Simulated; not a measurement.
**Sn2SeS (model structure) sheet: optical absorption**

Wanted: the polarisability per area and the absorbance of a Sn2SeS (model structure) sheet. The structure is a model built here, which may or may not match a known phase.

Calculated with an electronic-structure code; DFT, PBE, plane-wave PAW, default files, scalar-relativistic, independent-particle optical response without local fields.

## Step 1: Starting point

The cell holds 4 atoms: 2 Sn, 1 Se and 1 S. Cell: a = 4.454 Å, b = 4.097 Å, c = 29.813 Å, α = 90.0°, β = 90.0°, γ = 90.0°. The S of the upper face replaced by Se in a single layer of SnS. Vacuum lies along c. The height across the vacuum is the one that the program set for its solve, not the one typed.

## Step 2: Relaxation

Spectra hang on bond lengths, so the cell is first brought to its minimum.

This step: DFT, PBE, plane-wave PAW, default files, scalar-relativistic, relaxation.

Input file input.yaml:

```yaml
crystal:
  lattice:
    - [4.45389549, 0.0, 0.0]
    - [0.0, 4.09729611, 0.0]
    - [0.0, 0.0, 18.92544]
  atoms:
    - { symbol: Sn, position: [0.0, 0.0, 0.57942667] }
    - { symbol: Sn, position: [0.5, 0.5, 0.42057333] }
    - { symbol: Se, position: [0.5991, 0.5, 0.56130328] }
    - { symbol: S, position: [0.0991, 0.0, 0.43869672] }
  periodic: [true, true, false]
kpoints:
  mp_grid: { grid: [6, 7, 1] }
scf:
  occupations: { method: fermi_dirac, width: 0.05 }
hamiltonian:
  xc: pbe
  pseudopotentials: { kind: paw }
output:
  forces: true
  stress: true
relax:
  f_tol: 0.02
  max_steps: 50
  cell: {}
```

Launch:

```
> dft run input.yaml --threads 4 --pin off --max-ram 8192MiB --backend cpu --events-out ev --progress --plain --runs-dir out
```

Numbers of over 12 decimals in the logs are rounded to 6 here.

The program printed:

```text
Warning: crystal.periodic: the lattice vector that does not repeat stood 0.000° off the slab's normal, 18.925 Å along it as the deck builds it. The run solves the slab on a vector along the normal, 29.813 Å long, with every atom where it was (on the deck's vector they left 15.92 Å outside them, and the widest stretch free of ions among them is 2.32 Å). A fractional position that the run reports is one of the run's ce [...]
crystal.periodic: the lattice vector that does not repeat stood 0.000° off the slab's normal, 18.925 Å along it as the deck builds it. The run solves the slab on a vector along the normal, 29.813 Å long, with every atom where it was (on the deck's vector they left 15.92 Å outside them, and the widest stretch free of ions among them is 2.32 Å). A fractional position that the run reports is one of the run's cell, which [...]
Engine: dft, x86_64-unknown-linux-gnu
Pseudopotentials: kind: paw
Pseudopotential: Sn, paw, valence charge 14, recommended cutoff 420 eV (normal), Sn.paw
Pseudopotential: Se, paw, valence charge 16, recommended cutoff 420 eV (normal), Se.paw
Pseudopotential: S, paw, valence charge 6, recommended cutoff 420 eV (normal), S.paw
Functional definition: PBE
  parameter kappa = 0.804
  parameter beta = 0.066725
  exchange = pbe_x(kappa = kappa, mu = beta*pi^2/3)
  correlation = pbe_c(beta = beta)
Crystal: 4 atoms, lattice volume = 544.051 Å³
Basis set: ecut = 420 eV, 10665 PW (Γ), exchange–correlation on 60×60×400 points (8 copies of the dense FFT grid, shifted against one another)
Bands: 30, of which v1, the nominal top of the filled ones, is band 25 counted from 1 (24 counted from 0)
Symmetry: 2 space group operations
Space group: Pm (ITA 6), of the structure as read, at distance tolerance 8.2e-5 Å
k-points: 16 of 42 (time reversal used)
Non-local potential: Sn, projectors of the file, l = 0: 2, l = 1: 2, l = 2: 2, l = 3: 2
Non-local potential: Se, projectors of the file, l = 0: 2, l = 1: 2, l = 2: 3, l = 3: 1
Non-local potential: S, projectors of the file, l = 0: 2, l = 1: 2, l = 2: 2
PAW form: soft (Blöchl's): semilocal exchange-correlation on the pseudo side does not see the compensation charge
PAW one-centre angular grid: Sn, 590 points (default); XC on 64 Gauss nodes
PAW one-centre angular grid: Se, 590 points (default); XC on 64 Gauss nodes
PAW one-centre angular grid: S, 110 points (default); XC on 64 Gauss nodes
Initial density: superposition of atomic densities (neutral atoms: chi_scale 0, normalization atom), corrected by the library's trained network
Initial wavefunctions: pseudopotential atomic-orbital guess
Functional: x = pbe(κ = 0.804, μ = 0.219515), c = pbe(β = 0.066725)
SCF iter   1: F=—  HF=-18421.082532 eV  |F-HF|=—  |Δ(HF+E_count)|=         —  Δρ=9.46e-4  dr2=1.78e-2  ethr=1.77e-3  ⟨swp⟩=11.3  Hψ=2862  notcnv=0
preconditioner: auto → Resta (q_TF=auto, 1.833 Å⁻¹)  ε∞=1.8  [insulator: Δε(μ)=1.497 eV  Ē_g=8.131 eV  σ=0.050 eV  W_gap=1.00  n_scr=56 (ndim 8)  ℏωp=7.1 eV  f_vac=0.760  D(μ)=0.00/eV (n_scr^D=0)  ε∞_Penn≈1.8  vacuum switching on, ρ_ref=4.8e-3 e/Å³]
SCF iter   2: F=—  HF=-18421.079460 eV  |F-HF|=—  |Δ(HF+E_count)|=   3.07e-3  Δρ=6.92e-4  dr2=2.08e-2  ethr=3.56e-5  ⟨swp⟩=3.8  Hψ=1272  notcnv=0  defer=4
SCF iter   3: F=—  HF=-18421.077314 eV  |F-HF|=—  |Δ(HF+E_count)|=   2.15e-3  Δρ=3.02e-4  dr2=2.68e-3  ethr=3.56e-5  ⟨swp⟩=2.3  Hψ=625  notcnv=0  defer=4
SCF iter   4: F=—  HF=-18421.077251 eV  |F-HF|=—  |Δ(HF+E_count)|=   6.33e-5  Δρ=1.55e-4  dr2=1.90e-4  ethr=5.36e-6  ⟨swp⟩=2.8  Hψ=672  notcnv=0  defer=4
SCF iter   5: F=—  HF=-18421.077359 eV  |F-HF|=—  |Δ(HF+E_count)|=   1.08e-4  Δρ=6.02e-5  dr2=2.68e-5  ethr=3.81e-7  ⟨swp⟩=2.9  Hψ=879  notcnv=0  defer=4
SCF iter   6: F=—  HF=-18421.077396 eV  |F-HF|=—  |Δ(HF+E_count)|=   3.76e-5  Δρ=2.00e-5  dr2=3.13e-6  ethr=5.36e-8  ⟨swp⟩=2.8  Hψ=863  notcnv=0  defer=4
SCF iter   7: F=—  HF=-18421.077398 eV  |F-HF|=—  |Δ(HF+E_count)|=   1.68e-6  Δρ=5.30e-6  dr2=1.61e-7  ethr=6.26e-9  ⟨swp⟩=3.7  Hψ=959  notcnv=0  defer=4
SCF iter   8: F=-18421.077398 eV  HF=-18421.077398 eV  |F-HF|=3.78e-8  |Δ(HF+E_count)|=   3.52e-7  Δρ=1.95e-6  dr2=2.77e-8  ethr=2.00e-10  ⟨swp⟩=6.5  Hψ=2002  notcnv=0
SCF 1 converged in 8 iterations: F = -18421.077398 eV  dr2 = 2.77e-8
  greatest PAW one-centre occupation: 1.000 electrons in one spin orbital (limit 2), on the Se atom at site 2 (counted from 0), in its partial waves of l = 2
relax step   1: F+E_penalty+E_count = -18421.07739827 eV  Δ(F+E_penalty+E_count) = +0.000e0 eV  max|allowed force component| = 5.084e-1 eV/Å  Δτ_max = 0.0000 Å  P = +0.612 N/m  Ω = 544.051 Å³  fix = [c, alpha, beta]  reactions: c +0.000 N/m; beta +0.000 N/m/rad  (8 SCF iters, dr2 threshold 1.00e-7 eV, accepted)
Crystal: 4 atoms, lattice volume = 548.590 Å³
Basis set: ecut = 420 eV, 10753 PW (Γ), exchange–correlation on 60×60×400 points (8 copies of the dense FFT grid, shifted against one another)
Initial density: handed on by an earlier stage of this run
Initial wavefunctions: those handed on with the density
iter 1 solved again at ethr=2.52e-4 eV; its pass at ethr=3.10e-3 eV (dr2=1.26e-1 eV) is discarded
SCF iter   1: F=—  HF=-18421.140823 eV  |F-HF|=—  |Δ(HF+E_count)|=         —  Δρ=2.20e-3  dr2=1.25e-1  ethr=2.52e-4  ⟨swp⟩=2.2  Hψ=3284  notcnv=0
preconditioner: auto → Resta (q_TF=auto, 1.830 Å⁻¹)  ε∞=1.8  [insulator: Δε(μ)=1.206 eV  Ē_g=8.154 eV  σ=0.050 eV  W_gap=1.00  n_scr=56 (ndim 8)  ℏωp=7.1 eV  f_vac=0.765  D(μ)=0.00/eV (n_scr^D=0)  ε∞_Penn≈1.8  vacuum switching on, ρ_ref=4.8e-3 e/Å³]
SCF iter   2: F=—  HF=-18421.153485 eV  |F-HF|=—  |Δ(HF+E_count)|=   1.27e-2  Δρ=2.22e-3  dr2=2.51e-1  ethr=2.50e-4  ⟨swp⟩=5.1  Hψ=978  notcnv=0
SCF iter   3: F=—  HF=-18421.126013 eV  |F-HF|=—  |Δ(HF+E_count)|=   2.75e-2  Δρ=1.09e-3  dr2=5.91e-3  ethr=2.50e-4  ⟨swp⟩=3.8  Hψ=834  notcnv=0  defer=4
SCF iter   4: F=—  HF=-18421.125485 eV  |F-HF|=—  |Δ(HF+E_count)|=   5.28e-4  Δρ=1.82e-4  dr2=4.47e-4  ethr=1.18e-5  ⟨swp⟩=3.4  Hψ=881  notcnv=0  defer=3
SCF iter   5: F=—  HF=-18421.125456 eV  |F-HF|=—  |Δ(HF+E_count)|=   2.81e-5  Δρ=7.11e-5  dr2=3.53e-5  ethr=8.95e-7  ⟨swp⟩=3.1  Hψ=847  notcnv=0  defer=3
SCF iter   6: F=—  HF=-18421.125507 eV  |F-HF|=—  |Δ(HF+E_count)|=   5.08e-5  Δρ=2.26e-5  dr2=4.73e-6  ethr=7.06e-8  ⟨swp⟩=3.6  Hψ=965  notcnv=0  defer=3
SCF iter   7: F=-18421.125508 eV  HF=-18421.125508 eV  |F-HF|=4.49e-8  |Δ(HF+E_count)|=   3.68e-7  Δρ=7.34e-6  dr2=3.30e-7  ethr=8.00e-10  ⟨swp⟩=5.2  Hψ=2627  notcnv=0
SCF 2 converged in 7 iterations: F = -18421.125508 eV  dr2 = 3.30e-7
[...]
SCF iter   2: F=—  HF=-18421.150252 eV  |F-HF|=—  |Δ(HF+E_count)|=   5.73e-4  Δρ=1.24e-3  dr2=6.54e-2  ethr=9.10e-5  ⟨swp⟩=4.8  Hψ=887  notcnv=0
SCF iter   3: F=—  HF=-18421.143663 eV  |F-HF|=—  |Δ(HF+E_count)|=   6.59e-3  Δρ=7.37e-4  dr2=6.65e-3  ethr=9.10e-5  ⟨swp⟩=3.8  Hψ=810  notcnv=0
SCF iter   4: F=—  HF=-18421.142716 eV  |F-HF|=—  |Δ(HF+E_count)|=   9.46e-4  Δρ=2.51e-4  dr2=3.05e-4  ethr=1.33e-5  ⟨swp⟩=2.4  Hψ=700  notcnv=0
SCF iter   5: F=—  HF=-18421.142682 eV  |F-HF|=—  |Δ(HF+E_count)|=   3.40e-5  Δρ=6.72e-5  dr2=2.30e-5  ethr=6.10e-7  ⟨swp⟩=3.4  Hψ=911  notcnv=0
SCF iter   6: F=—  HF=-18421.142689 eV  |F-HF|=—  |Δ(HF+E_count)|=   6.95e-6  Δρ=1.93e-5  dr2=1.51e-6  ethr=4.60e-8  ⟨swp⟩=3.1  Hψ=904  notcnv=0
SCF iter   7: F=-18421.142690 eV  HF=-18421.142690 eV  |F-HF|=2.55e-8  |Δ(HF+E_count)|=   9.73e-7  Δρ=4.63e-6  dr2=1.24e-7  ethr=8.00e-10  ⟨swp⟩=7.1  Hψ=2215  notcnv=0
SCF 3 converged in 7 iterations: F = -18421.142690 eV  dr2 = 1.24e-7
relax step   3: F+E_penalty+E_count = -18421.14269002 eV  Δ(F+E_penalty+E_count) = -1.718e-2 eV  max|allowed force component| = 1.392e-1 eV/Å  Δτ_max = 0.1023 Å  P = +0.147 N/m  Ω = 550.953 Å³  energy of the carried Pulay correction = -2.188e-4 eV  fix = [c, alpha, beta]  reactions: c +0.000 N/m; beta +0.000 N/m/rad  (7 SCF iters, dr2 threshold 4.00e-7 eV, accepted)
[...]
relax step   4: F+E_penalty+E_count = -18421.14968615 eV  Δ(F+E_penalty+E_count) = -6.996e-3 eV  max|allowed force component| = 4.169e-2 eV/Å  Δτ_max = 0.0474 Å  P = +0.041 N/m  Ω = 551.165 Å³  energy of the carried Pulay correction = -2.255e-4 eV  fix = [c, alpha, beta]  reactions: c +0.000 N/m; beta +0.000 N/m/rad  (6 SCF iters, dr2 threshold 4.00e-7 eV, accepted)
[...]
relax step   5: F+E_penalty+E_count = -18421.15081896 eV  Δ(F+E_penalty+E_count) = -1.133e-3 eV  max|allowed force component| = 2.050e-2 eV/Å  Δτ_max = 0.0149 Å  P = +0.056 N/m  Ω = 550.830 Å³  energy of the carried Pulay correction = -2.150e-4 eV  fix = [c, alpha, beta]  reactions: c -0.000 N/m; beta +0.000 N/m/rad  (6 SCF iters, dr2 threshold 1.09e-7 eV, accepted)
[...]
relax step   6: F+E_penalty+E_count = -18421.15166256 eV  Δ(F+E_penalty+E_count) = -8.436e-4 eV  max|allowed force component| = 1.749e-2 eV/Å  Δτ_max = 0.0167 Å  P = +0.010 N/m  Ω = 551.066 Å³  energy of the carried Pulay correction = -2.224e-4 eV  fix = [c, alpha, beta]  reactions: c -0.000 N/m; beta +0.000 N/m/rad  (7 SCF iters, dr2 threshold 3.16e-8 eV, accepted)
[...]
relax step   7: F+E_penalty+E_count = -18421.15200221 eV  Δ(F+E_penalty+E_count) = -3.397e-4 eV  max|allowed force component| = 1.344e-2 eV/Å  Δτ_max = 0.0055 Å  P = -0.022 N/m  Ω = 550.958 Å³  energy of the carried Pulay correction = -2.190e-4 eV  fix = [c, alpha, beta]  reactions: c +0.000 N/m; beta +0.000 N/m/rad  (7 SCF iters, dr2 threshold 7.42e-9 eV, accepted)
[...]
relax step   8: F+E_penalty+E_count = -18421.15230934 eV  Δ(F+E_penalty+E_count) = -3.071e-4 eV  max|allowed force component| = 9.251e-3 eV/Å  Δτ_max = 0.0081 Å  P = -0.035 N/m  Ω = 550.227 Å³  energy of the carried Pulay correction = -1.960e-4 eV  fix = [c, alpha, beta]  reactions: c +0.000 N/m; beta +0.000 N/m/rad  (7 SCF iters, dr2 threshold 4.77e-9 eV, accepted)
Initial wavefunctions: pseudopotential atomic-orbital guess (no wavefunctions were taken with the density)
iter 1 solved again at ethr=6.42e-7 eV; its pass at ethr=3.10e-3 eV (dr2=3.21e-4 eV) is discarded
SCF iter   1: F=—  HF=-18421.147983 eV  |F-HF|=—  |Δ(HF+E_count)|=         —  Δρ=1.04e-4  dr2=1.35e-6  ethr=6.42e-7  ⟨swp⟩=6.0  Hψ=4758  notcnv=0
preconditioner: auto → Resta (q_TF=auto, 1.829 Å⁻¹)  ε∞=1.8  [insulator: Δε(μ)=1.301 eV  Ē_g=8.136 eV  σ=0.050 eV  W_gap=1.00  n_scr=56 (ndim 8)  ℏωp=7.1 eV  f_vac=0.765  D(μ)=0.00/eV (n_scr^D=0)  ε∞_Penn≈1.8  vacuum switching on, ρ_ref=4.8e-3 e/Å³]
SCF iter   2: F=—  HF=-18421.150943 eV  |F-HF|=—  |Δ(HF+E_count)|=   2.96e-3  Δρ=5.20e-5  dr2=3.55e-7  ethr=2.69e-9  ⟨swp⟩=3.9  Hψ=1110  notcnv=0
SCF iter   3: F=—  HF=-18421.152462 eV  |F-HF|=—  |Δ(HF+E_count)|=   1.52e-3  Δρ=5.80e-6  dr2=3.87e-7  ethr=7.10e-10  ⟨swp⟩=3.6  Hψ=808  notcnv=0
SCF iter   4: F=—  HF=-18421.152499 eV  |F-HF|=—  |Δ(HF+E_count)|=   3.73e-5  Δρ=2.52e-6  dr2=1.21e-7  ethr=7.10e-10  ⟨swp⟩=2.7  Hψ=616  notcnv=0
SCF iter   5: F=—  HF=-18421.152510 eV  |F-HF|=—  |Δ(HF+E_count)|=   1.12e-5  Δρ=7.83e-7  dr2=2.78e-9  ethr=2.42e-10  ⟨swp⟩=2.3  Hψ=594  notcnv=0
SCF iter   6: F=—  HF=-18421.152513 eV  |F-HF|=—  |Δ(HF+E_count)|=   2.53e-6  Δρ=2.12e-7  dr2=2.98e-10  ethr=5.57e-12  ⟨swp⟩=3.1  Hψ=878  notcnv=0
SCF iter   7: F=—  HF=-18421.152513 eV  |F-HF|=—  |Δ(HF+E_count)|=   2.22e-7  Δρ=5.60e-8  dr2=3.02e-11  ethr=1.00e-12  ⟨swp⟩=3.3  Hψ=910  notcnv=0
SCF iter   8: F=-18421.152513 eV  HF=-18421.152513 eV  |F-HF|=2.51e-10  |Δ(HF+E_count)|=   1.60e-8  Δρ=1.69e-8  dr2=2.77e-12  ethr=1.00e-12  ⟨swp⟩=9.1  Hψ=2766  notcnv=0
SCF 9 converged in 8 iterations: F = -18421.152513 eV  dr2 = 2.77e-12
relax step   9: F+E_penalty+E_count = -18421.15251287 eV  Δ(F+E_penalty+E_count) = -2.035e-4 eV  max|allowed force component| = 9.187e-3 eV/Å  Δτ_max = 0.0000 Å  P = -0.036 N/m  Ω = 550.227 Å³  fix = [c, alpha, beta]  reactions: c +0.000 N/m; beta +0.000 N/m/rad  stress off target by 3.75e-2 N/m on what of the cell is left free  SCF on the basis re-selected at this cell (its energy is not comparable with the rows above)  (8 SCF iters)
basis re-selected at this cell: Δ(F+E_penalty+E_count) = -2.035e-4 eV, ΔP = -0.000 N/m vs the last step (what re-selecting the basis moved, of the pressure what is left beyond the Pulay correction that the steps carried, after the strain that the cell walked since its last selection, with what the two solves' SCF thresholds leave and, on support functions, any second-order correction that the steps lacked; it is no m [...]
SCF converged after 8 iterations
Free energy (F): -18421.152513 eV
Harris-Foulkes:  -18421.152513 eV  (|F-HF|=2.51e-10)
Internal energy: -18421.152513 eV  (E = F + TS)
E sigma→0 (E₀):  -18421.152513 eV
Entropy (-TS):   -0.000000 eV (-0.000 meV/atom)
Fermi energy:    -3.962986 eV
--- Per-component energies (eV) ---
  E_band       = -1219.641855
  E_kinetic    = 593.816106
  E_local      = -76346.070659  (includes V_loc(G=0)·N_el)
  E_nonlocal   = -632.888615
  E_hartree    = 38014.382079
  E_xc         = -966.637278
  E_vxc        = -376.964213  (∫ρ·V_xc dr)
  E_paw        = -10777.925332  (= ΣΔE_a)
  E_vpaw       = -486.298189  (= ΣTr[D̂ρ^β])
  E_aug_tail   = -0.000588  (compensation charges beyond the density's cutoff)
  E_ewald      = 31694.171774
  E_smearing   = -0.000000  (= −TS)
  E_closure    = -0.000000  (closes the sum)
  Σ components = -18421.152513   (vs F -18421.152513, Δ=0.00e0)
--- Forces (eV/Å), atoms counted from 1 ---
  atom   1  Sn     0.00521488     0.00000000     0.00611103
  atom   2  Sn    -0.00191774     0.00000000    -0.00918607
  atom   3  Se    -0.00124195    -0.00000000     0.00171140
  atom   4  S     -0.00205512    -0.00000000     0.00136536
  max |Σ_I F_I| component: 1.72e-6 eV/Å
--- 2D stress c σ (N/m, compression-positive) ---
       -0.037501      -0.000000      -0.000000
       -0.000000      -0.034367      -0.000000
       -0.000000      -0.000000      -0.000000
  P = ½ c Tr σ = -0.0359 N/m
--- Relaxed structure (8 steps of the walk, 8 accepted, 1 SCFs on fresh bases) ---
  F+E_penalty+E_count = -18421.15251287 eV   max|allowed force component| = 9.187e-3 eV/Å   (the final SCF, on the basis selected at the relaxed cell)
  cell:  # Å, volume = 550.2269 Å³
    - [4.413349, 0.0, 0]
    - [0.0, 4.181881, 0.0]
    - [0, 0.0, 29.812739]
  atoms:
    - { symbol: Sn, position: [0.029911, 0.0, 0.363352] }
    - { symbol: Sn, position: [0.493080, 0.500000, 0.269510] }
    - { symbol: Se, position: [0.584101, 0.500000, 0.359898] }
    - { symbol: S, position: [0.091108, 0.0, 0.276861] }
```

It took 38 s on 4 threads of Intel Xeon Platinum 8488C (Sapphire Rapids), shared host; peak memory 0.96 GiB; 2.4 min of CPU time.

With the open boundary the program solves in a cell lengthened to 29.8 Å along the normal; volumes below are of that cell.

Relaxation path:

```csv
step,energy less that of the first step (eV),largest force component (eV/Å),volume (Å³)
1,0.0000,0.5084,544.05
2,-0.0481,0.3326,548.59
3,-0.0653,0.1392,550.95
4,-0.0723,0.0417,551.16
5,-0.0734,0.0205,550.83
6,-0.0743,0.0175,551.07
7,-0.0746,0.0134,550.96
8,-0.0749,0.0093,550.23
9*,-0.0751,0.0092,550.23
```

Relaxation steps marked * repeat the geometry before them on a plane-wave basis chosen anew for their cell, so energy and pressure can jump there.

The run keeps the 2 symmetry operations that it works with, so distortions that break them were not tested.

```
cell as run  before  after  change
      a (Å)   4.454  4.413  -0.9 %
      b (Å)   4.097  4.182  +2.1 %
```

The atoms that moved most (Å, along periodic axes as changes of fractional coordinates times the final cell, across vacuum about the mean position):

```
atom      dx     dy      dz  length
 Sn1   0.132  0.000  -0.133   0.188
 Se3  -0.066  0.000   0.107   0.126
 Sn2  -0.031  0.000   0.075   0.081
  S4  -0.035  0.000  -0.049   0.060
```

Final coordinates:

```xyz
4
Lattice="4.4133 0.0000 0.0000 0.0000 4.1819 0.0000 0.0000 0.0000 29.8127" Properties=species:S:1:pos:R:3
Sn    0.1320    0.0000   10.8325
Sn    2.1761    2.0909    8.0348
Se    2.5778    2.0909   10.7296
S     0.4021    0.0000    8.2540
```

The relaxation ends with a largest force component of 0.0092 eV/Å.

(Part 1 of 2 ends here.)

[Logs are printed without paths, hosts, clocks, repeated set-up lines and the standing remarks that a program may print on its own settings, such as how far it seeks lower states.]

[Hosts, paths, dates, database ids (printed as entryN), source tags and the programs' standing remarks are cut or masked in the printed files.]
